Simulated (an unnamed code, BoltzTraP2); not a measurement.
# Carriers in NaLaS2, part 2 of 3

Aim: where do the bands of NaLaS2 have their extrema, how heavy are electrons and holes, and what Seebeck coefficient follows?

unnamed code; DFT LDA, scalar-relativistic, plane waves, PAW.

So far, gap on the ground-state mesh (eV): step 2 (a first look on a coarse mesh) 2.41; step 3 (relaxing cell and atoms, k-mesh 9×9×9, smearing width 0.02 eV) 2.38. The relaxed cell has a = 4.152, c = 19.159 Å (conventional setting).

## 4. Tight relaxation

The runs that follow take small differences, which need a base closer to rest than an ordinary relaxation gives.

input.yaml reads:

```yaml
crystal:
  lattice:
    - [2.076206865, 1.1986985924, 6.3862714977]
    - [-2.076206865, 1.1986985924, 6.3862714977]
    - [0.0, -2.3973971848, 6.3862714977]
  atoms:
    - { symbol: Na, position: [0.5, 0.5, 0.5] }
    - { symbol: La, position: [1.0, 0.0, 0.0] }
    - { symbol: S, position: [0.7464503156, 0.7464503156, 0.7464503156] }
    - { symbol: S, position: [0.2535496844, 0.2535496844, 0.2535496844] }
kpoints:
  mp_grid: { grid: [9, 9, 9] }
hamiltonian:
  xc: lda
scf:
  occupations: { method: fixed }
output:
  forces: true
  stress: true
  eigenvalues: true
relax:
  adjacent_minimum: "off"
  f_tol: 0.001
  max_steps: 60
  cell: { stress_tol: 0.01 }
```

Run with:

```sh
$ dft run input.yaml --threads 2 --pin off --max-ram 5120MiB --backend cpu --events-out ev --progress --plain --runs-dir out
```

Numbers of over 12 decimals in the logs are rounded to 6 here.

Log:

```text
[...]
Crystal: 4 atoms, lattice volume = 95.363 Å³
Basis set: ecut = 420 eV, 1833 PW (Γ), FFT grids on a1−a3, a2−a3, a3
Bands: 20, of which v1, the nominal top of the filled ones, is band 16 counted from 1 (15 counted from 0)
Symmetry: 12 space group operations
[...]
k-points: 85 of 729
[...]
cell:  # Å, volume = 95.3629 Å³
    - [2.076207, 1.198699, 6.3862714977]
    - [-2.076207, 1.198699, 6.3862714977]
    - [0.0, -2.397397, 6.3862714977]
  atoms:
    - { symbol: Na, position: [0.500000, 0.500000, 0.5] }
    - { symbol: La, position: [1.0, 0.0, -5.551115123125783e-17] }
    - { symbol: S, position: [0.746450, 0.746450, 0.746450] }
    - { symbol: S, position: [0.2535496844, 0.2535496844, 0.2535496844] }
[key lines of the parts left out:]
SCF converged after 6 iterations
Free energy (F): -9289.278482 eV
Fermi energy:    5.753126 eV
P = ⅓ Tr σ = -0.0036 GPa (-0.036 kbar)
```

It took 8.1 s on 2 threads of Arm Neoverse V2, shared host; peak memory 0.45 GiB; 16 s of CPU time.

Little changed from the start: no atom moved by 0.005 Å and no cell edge by 0.1 %.

## 5. Bands over the whole zone

A mesh of 18×18×18 points at fixed density shows where the extrema lie and feeds the interpolation.

input.yaml, the sections that differ from step 4:

```yaml
kpoints:
  mp_grid: { grid: [9, 9, 9] }
  band_path:
    path:
      - [[0.0, 0.0, 0.0], [0.5, 0.5, 0.5], [0.80984599, 0.19015401, 0.5]]
      - [[0.5, -0.19015401, 0.19015401], [0.5, 0.0, 0.0], [0.0, 0.0, 0.0], [0.34507701, -0.34507701, 0.0]]
      - [[0.65492299, 0.0, 0.34507701], [0.5, 0.0, 0.5], [0.0, 0.0, 0.0]]
    npoints: 8
scf:
  occupations: { method: gaussian, width: 0.01 }
  n_extra_bands: 10
output:
  eigenvalues: true
  boltztrap: { nscf_kmesh: [18, 18, 18] }
checkpoint:
  read: start.run
  write: ck
  compress: false
  write_wavefunctions: false
  write_every: 100000
# crystal, hamiltonian: as in step 4
# relax: removed
```

Log:

```text
[...]
Crystal: 4 atoms, lattice volume = 95.363 Å³
Basis set: ecut = 420 eV, 1833 PW (Γ), FFT grids on a1−a3, a2−a3, a3
Bands: 26, of which v1, the nominal top of the filled ones, is band 16 counted from 1 (15 counted from 0)
Symmetry: 12 space group operations
[...]
k-points: 85 of 729
[...]
SCF iter   1: F=—  HF=-9289.278482 eV  |F-HF|=—  |Δ(HF+E_count)|=         —  Δρ=5.46e-7  dr2=1.33e-10  ethr=2.82e-7  ⟨swp⟩=3.0  Hψ=15549  notcnv=0
eigensolver tolerance schedule: the retry pair's looser diagonalisation over-reported the residual by 677842.60 of it (diagonalisation noise at an unbounded share of the residual, at the tolerance the schedule requests for it); recorded, not acted on — ethr = c·dr2/N_el stays at c = 1.0e-1
[...]
SCF iter   2: F=-9289.278482 eV  HF=-9289.278482 eV  |F-HF|=7.28e-11  |Δ(HF+E_count)|=   2.51e-8  Δρ=3.52e-7  dr2=6.85e-11  ethr=1.00e-12  ⟨swp⟩=5.4  Hψ=8014  notcnv=0
SCF 1 converged in 2 iterations: F = -9289.278482 eV  dr2 = 6.85e-11
[...]
NSCF: frozen V_eff on 59 k-points
[...]
SCF converged after 2 iterations
Free energy (F): -9289.278482 eV
[...]
Internal energy: -9289.278482 eV  (E = F + TS)
E sigma→0 (E₀):  -9289.278482 eV
Fermi energy:    6.942047 eV
[...]
--- Band table (eV; the first three rows and the last of 85) ---
  k-point 0: bands = [... 12 lower, 4.1345, 5.6489, 5.6489, 5.7179, 9.4114, 9.4114, 9.4306, 9.7119, ... 6 higher]
  k-point 1: bands = [... 12 lower, 4.1853, 5.2688, 5.5722, 5.7371, 9.0899, 9.4494, 9.6331, 9.7213, ... 6 higher]
  k-point 2: bands = [... 12 lower, 4.2743, 4.5179, 5.4528, 5.6231, 8.9037, 9.4862, 9.5503, 9.7397, ... 6 higher]
  k-point 84: bands = [... 12 lower, 4.2857, 4.9119, 5.2308, 5.4185, 9.0004, 9.5130, 9.5614, 9.6879, ... 6 higher]
```

Elapsed: 19 s, on 2 threads; peak memory 0.83 GiB.

The electronic bands at the labelled points (eV, zero at the Fermi level of the run; v1 is the highest filled band, c1 the lowest empty one):

| point | v4 | v3 | v2 | v1 | c1 | c2 | c3 | c4 |
| --- | --- | --- | --- | --- | --- | --- | --- | --- |
| Γ | -2.81 | -1.29 | -1.29 | -1.22 | 2.47 | 2.47 | 2.49 | 2.77 |
| halfway | -2.76 | -1.77 | -1.37 | -1.37 | 2.44 | 2.51 | 2.51 | 2.76 |
| T | -2.72 | -2.67 | -1.44 | -1.44 | 2.42 | 2.56 | 2.56 | 2.71 |
| halfway | -2.59 | -2.00 | -1.80 | -1.37 | 1.83 | 2.16 | 2.64 | 2.70 |
| H2 | -2.75 | -2.49 | -1.86 | -1.42 | 2.05 | 2.26 | 2.49 | 2.72 |
| jump to H0 | -2.75 | -2.49 | -1.86 | -1.42 | 2.05 | 2.26 | 2.49 | 2.72 |
| halfway | -2.63 | -2.05 | -2.00 | -1.72 | 2.20 | 2.45 | 2.50 | 2.70 |
| L | -2.69 | -2.59 | -1.55 | -1.44 | 1.92 | 2.57 | 2.59 | 2.69 |
| halfway | -2.65 | -2.55 | -1.50 | -1.40 | 1.94 | 2.55 | 2.58 | 2.80 |
| Γ | -2.81 | -1.29 | -1.29 | -1.22 | 2.47 | 2.47 | 2.49 | 2.77 |
| halfway | -2.67 | -2.27 | -1.89 | -1.48 | 2.10 | 2.43 | 2.69 | 2.72 |
| S0 | -2.77 | -2.36 | -2.00 | -1.45 | 2.07 | 2.37 | 2.43 | 2.72 |
| jump to S2 | -2.77 | -2.36 | -2.00 | -1.45 | 2.07 | 2.37 | 2.43 | 2.72 |
| halfway | -2.45 | -2.27 | -1.93 | -1.39 | 1.50 | 2.41 | 2.53 | 2.71 |
| F | -2.49 | -2.07 | -1.67 | -1.59 | 1.16 | 2.46 | 2.58 | 2.71 |
| halfway | -2.65 | -2.61 | -1.54 | -1.26 | 1.82 | 2.53 | 2.60 | 2.69 |
| Γ | -2.81 | -1.29 | -1.29 | -1.22 | 2.47 | 2.47 | 2.49 | 2.77 |

The path shows an indirect gap of 2.33 eV (valence top between Γ and S0, conduction bottom at F). The least direct gap is 2.75 eV.

## 6. Locating the extrema

An extremum need not lie on a mesh point. Small steps around each candidate give slope and curvature, and a Newton step moves towards the true extremum.

input.yaml, the sections that differ from step 5:

```yaml
kpoints:
  mp_grid: { grid: [9, 9, 9] }
output:
  eigenvalues: true
  eigenstates:
    kpoints:
      - [0.055555556, 0.111111111, -0.055555556]
      - [0.071873127, 0.09479354, -0.055555556]
      - [0.06497651, 0.120532065, -0.074397464]
      - [0.105747297, 0.161302853, -0.005363814]
      - [0.073755441, 0.106234466, -0.068878796]
      - [0.0604322, 0.092911226, -0.042232315]
      - [0.102584741, 0.135063767, -0.020064635]
      - [0.0316029, 0.064081925, -0.091046476]
      [... 30 more points cut here ...]
# crystal, hamiltonian, scf, checkpoint: as in step 5
```

Log:

```text
[...]
Crystal: 4 atoms, lattice volume = 95.363 Å³
Basis set: ecut = 420 eV, 1833 PW (Γ), FFT grids on a1−a3, a2−a3, a3
Bands: 26, of which v1, the nominal top of the filled ones, is band 16 counted from 1 (15 counted from 0)
Symmetry: 12 space group operations
[...]
k-points: 85 of 729
[...]
SCF iter   2: F=-9289.278482 eV  HF=-9289.278482 eV  |F-HF|=7.28e-11  |Δ(HF+E_count)|=   2.51e-8  Δρ=3.52e-7  dr2=6.85e-11  ethr=1.00e-12  ⟨swp⟩=5.4  Hψ=8014  notcnv=0
SCF 1 converged in 2 iterations: F = -9289.278482 eV  dr2 = 6.85e-11
[...]
SCF converged after 2 iterations
Free energy (F): -9289.278482 eV
[...]
Internal energy: -9289.278482 eV  (E = F + TS)
E sigma→0 (E₀):  -9289.278482 eV
Fermi energy:    6.942047 eV
[...]
--- Band table (eV; the first three rows and the last of 85) ---
  k-point 0: bands = [... 12 lower, 4.1345, 5.6489, 5.6489, 5.7179, 9.4114, 9.4114, 9.4306, 9.7119, ... 6 higher]
  k-point 1: bands = [... 12 lower, 4.1853, 5.2688, 5.5722, 5.7371, 9.0899, 9.4494, 9.6331, 9.7213, ... 6 higher]
  k-point 2: bands = [... 12 lower, 4.2743, 4.5179, 5.4528, 5.6231, 8.9037, 9.4862, 9.5503, 9.7397, ... 6 higher]
  k-point 84: bands = [... 12 lower, 4.2857, 4.9119, 5.2308, 5.4185, 9.0004, 9.5130, 9.5614, 9.6879, ... 6 higher]
```

Wall time 4.1 s (2 threads); peak memory 0.45 GiB; 7.9 s of CPU time.

## 7. Locating the extrema

input.yaml, the sections that differ from step 6:

```yaml
output:
  eigenvalues: true
  eigenstates:
    kpoints:
      - [0.013869416, 0.085541087, -0.07364276]
      - [0.019308606, 0.080101897, -0.07364276]
      - [0.017009734, 0.088681405, -0.079923396]
      - [0.030599996, 0.102271668, -0.05691218]
      - [0.019936044, 0.083915539, -0.078083841]
      - [0.015494964, 0.079474458, -0.06920168]
      - [0.029545811, 0.093525306, -0.061812453]
      - [0.005885197, 0.069864692, -0.085473067]
      [... 30 more points cut here ...]
# crystal, kpoints, hamiltonian, scf, checkpoint: as in step 6
```

Log:

```text
[...]
Crystal: 4 atoms, lattice volume = 95.363 Å³
Basis set: ecut = 420 eV, 1833 PW (Γ), FFT grids on a1−a3, a2−a3, a3
Bands: 26, of which v1, the nominal top of the filled ones, is band 16 counted from 1 (15 counted from 0)
Symmetry: 12 space group operations
[...]
k-points: 85 of 729
[...]
--- Band table (eV; the first three rows and the last of 85) ---
  k-point 0: bands = [... 12 lower, 4.1345, 5.6489, 5.6489, 5.7179, 9.4114, 9.4114, 9.4306, 9.7119, ... 6 higher]
  k-point 1: bands = [... 12 lower, 4.1853, 5.2688, 5.5722, 5.7371, 9.0899, 9.4494, 9.6331, 9.7213, ... 6 higher]
  k-point 2: bands = [... 12 lower, 4.2743, 4.5179, 5.4528, 5.6231, 8.9037, 9.4862, 9.5503, 9.7397, ... 6 higher]
  k-point 84: bands = [... 12 lower, 4.2857, 4.9119, 5.2308, 5.4185, 9.0004, 9.5130, 9.5614, 9.6879, ... 6 higher]
[key lines of the parts left out:]
SCF converged after 2 iterations
Free energy (F): -9289.278482 eV
Fermi energy:    6.942047 eV
```

It took 4 s on 2 threads; peak memory 0.45 GiB; 7.9 s of CPU time.

## 8. Effective masses

Central differences along 13 directions give the curvature at each extremum. Two step lengths are used, which the caption names.

input.yaml, the sections that differ from step 7:

```yaml
output:
  eigenvalues: true
  eigenstates:
    kpoints:
      - [0.0, -0.5, -0.5]
      - [0.002643509, -0.502643509, -0.5]
      - [0.00152623, -0.49847377, -0.503052461]
      - [0.008131253, -0.491868747, -0.491868747]
      - [0.002948451, -0.500790035, -0.502158416]
      - [0.000790035, -0.502948451, -0.497841584]
      - [0.007618907, -0.496119578, -0.494250336]
      - [-0.003880422, -0.507618907, -0.505749664]
      [... 151 more points cut here ...]
# crystal, kpoints, hamiltonian, scf, checkpoint: as in step 7
```

Log:

```text
[...]
Crystal: 4 atoms, lattice volume = 95.363 Å³
Basis set: ecut = 420 eV, 1833 PW (Γ), FFT grids on a1−a3, a2−a3, a3
Bands: 26, of which v1, the nominal top of the filled ones, is band 16 counted from 1 (15 counted from 0)
Symmetry: 12 space group operations
[...]
k-points: 85 of 729
[...]
SCF iter   2: F=-9289.278482 eV  HF=-9289.278482 eV  |F-HF|=7.28e-11  |Δ(HF+E_count)|=   2.51e-8  Δρ=3.52e-7  dr2=6.85e-11  ethr=1.00e-12  ⟨swp⟩=5.4  Hψ=8014  notcnv=0
SCF 1 converged in 2 iterations: F = -9289.278482 eV  dr2 = 6.85e-11
[...]
SCF converged after 2 iterations
Free energy (F): -9289.278482 eV
[...]
Internal energy: -9289.278482 eV  (E = F + TS)
E sigma→0 (E₀):  -9289.278482 eV
Fermi energy:    6.942047 eV
[...]
--- Band table (eV; the first three rows and the last of 85) ---
  k-point 0: bands = [... 12 lower, 4.1345, 5.6489, 5.6489, 5.7179, 9.4114, 9.4114, 9.4306, 9.7119, ... 6 higher]
  k-point 1: bands = [... 12 lower, 4.1853, 5.2688, 5.5722, 5.7371, 9.0899, 9.4494, 9.6331, 9.7213, ... 6 higher]
  k-point 2: bands = [... 12 lower, 4.2743, 4.5179, 5.4528, 5.6231, 8.9037, 9.4862, 9.5503, 9.7397, ... 6 higher]
  k-point 84: bands = [... 12 lower, 4.2857, 4.9119, 5.2308, 5.4185, 9.0004, 9.5130, 9.5614, 9.6879, ... 6 higher]
```

It took 7.2 s on 2 threads; peak memory 0.45 GiB.

Numbers from this step:

| Item | Value |
| --- | --- |
| gap | 2.330 eV |
| least direct gap at the extrema | 2.749 eV |

Principal masses from central differences at 0.008 and 0.03 1/Å; none where several bands meet, where no mass tensor could be fitted or where the gap at the point is too small for a parabola. Band extrema:

| band | point | k1 | k2 | k3 | valleys in the zone | degeneracy | E - E_VBM (eV) | direct gap there (eV) | m1 (m_e) | m2 (m_e) | m3 (m_e) | DOS mass of one valley (m_e) | conductivity mass (m_e) | non-parabolicity (1/eV) |
| --- | --- | --- | --- | --- | --- | --- | --- | --- | --- | --- | --- | --- | --- | --- |
| conduction | F | 0 | -0.5 | -0.5 | 3 | 1 | 2.33 | 2.749 | 0.406 | 0.479 | 1.78 | 0.702 | 0.587 | - |
| valence | Γ-S_0 0.23 | -6.00e-4 | 0.0798 | -0.0803 | 6 | 1 | 0 | 3.276 | 0.822 | 1.2 | 22.2 | 2.8 | 1.43 | - |
| valence | (0.29,0.5,0.71) | 0.2874 | -0.5 | -0.2874 | 6 | 1 | -0.0964 | 3.15 | 0.61 | 1.44 | 2.1 | 1.23 | 1.07 | - |

Cartesian directions of the cell. Directional masses, by row:

| band | point | branch from the edge | offset from the edge (eV) | m along 100 (m_e) | m along 010 (m_e) | m along 001 (m_e) | m along 110 (m_e) | m along 101 (m_e) | m along 011 (m_e) | m along 111 (m_e) |
| --- | --- | --- | --- | --- | --- | --- | --- | --- | --- | --- |
| conduction | F | 1 | 0 | 0.722 | 0.54 | 0.534 | 0.823 | 1.15 | 0.704 | 1.58 |
| valence | Γ-S_0 0.23 | 1 | 0 | 1.88 | 1.37 | 1.2 | 2.2 | 4.87 | 1.97 | 12.4 |
| valence | (0.29,0.5,0.71) | 1 | 0 | 0.866 | 1.18 | 1.24 | 1.36 | 1.9 | 0.919 | 1.6 |

The refined gap is 2.330 eV, 48 meV under the value on the ground-state mesh, which misses an extremum. Spin–orbit coupling is left out, and with these heavy atoms it can move the edges and change the masses.

[end of part 2 of 3]

[Launcher and loader lines and one remark on files are left out of these logs.]

[Logs are printed without paths, hosts, clocks, repeated set-up lines and the standing remarks that a program may print on its own settings, such as how far it seeks lower states.]

[Hosts, paths, dates, database ids (printed as entryN), source tags and the programs' standing remarks are cut or masked in the printed files.]
